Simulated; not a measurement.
Records of electronic-structure calculations.

### NbAgO3 (Pm-3m): the cell at rest

It takes space group Pm-3m (No. 221, cubic). The conventional cell has a = 3.950 Å, b = 3.950 Å, c = 3.950 Å, α = 90.00°, β = 90.00°, γ = 90.00°. Nearest to Nb lie 6 O at 1.98 Å. Nearest to Ag lie 12 O at 2.79 Å. Nearest to O lie 2 Nb at 1.98 Å. Farther neighbours and most contacts between anions are not listed.

```
Nb Ag O
1.0
     3.95026    0.00000    0.00000
     0.00000    3.95026    0.00000
     0.00000    0.00000    3.95026
Nb Ag O
1 1 3
Direct
  0.00000 0.00000 0.00000
  0.50000 0.50000 0.50000
  0.50000 0.00000 0.00000
  0.00000 0.50000 0.00000
  0.00000 0.00000 0.50000
```

```yaml
method: DFT PBEsol, scalar-relativistic, plane waves, PAW; PAW set soft_1
program: unnamed code
settings_of_one_run: cutoff 420 eV, 8×8×8 k-mesh, fixed occupations, PAW set soft 1
cost: 4 runs, 9.6 s in all on 4 threads of Arm Neoverse V2, shared host (the runs of this entry)
notes: The PAW files were made for PBE and serve the other functionals too.
space_group_after_relaxation_within_0p01_a: Pm-3m
lattice_constant_a: 3.950 Å
lattice_constant_b: 3.950 Å
lattice_constant_c: 3.950 Å
volume_per_atom: 12.3 Å³
gap_on_the_k_mesh: 1.40 eV
```

The forces vanish by symmetry and the pressure is -0.009 GPa, within the tolerances set. The cell now holds 12.33 Å³/atom. The relaxation keeps the symmetry of its start, so it says nothing on stability against lower symmetry.

[Logs are printed without paths, hosts, clocks, repeated set-up lines and the standing remarks that a program may print on its own settings, such as how far it seeks lower states.]

[Hosts, paths, dates, database ids (printed as entryN), source tags and the programs' standing remarks are cut or masked in the printed files.]
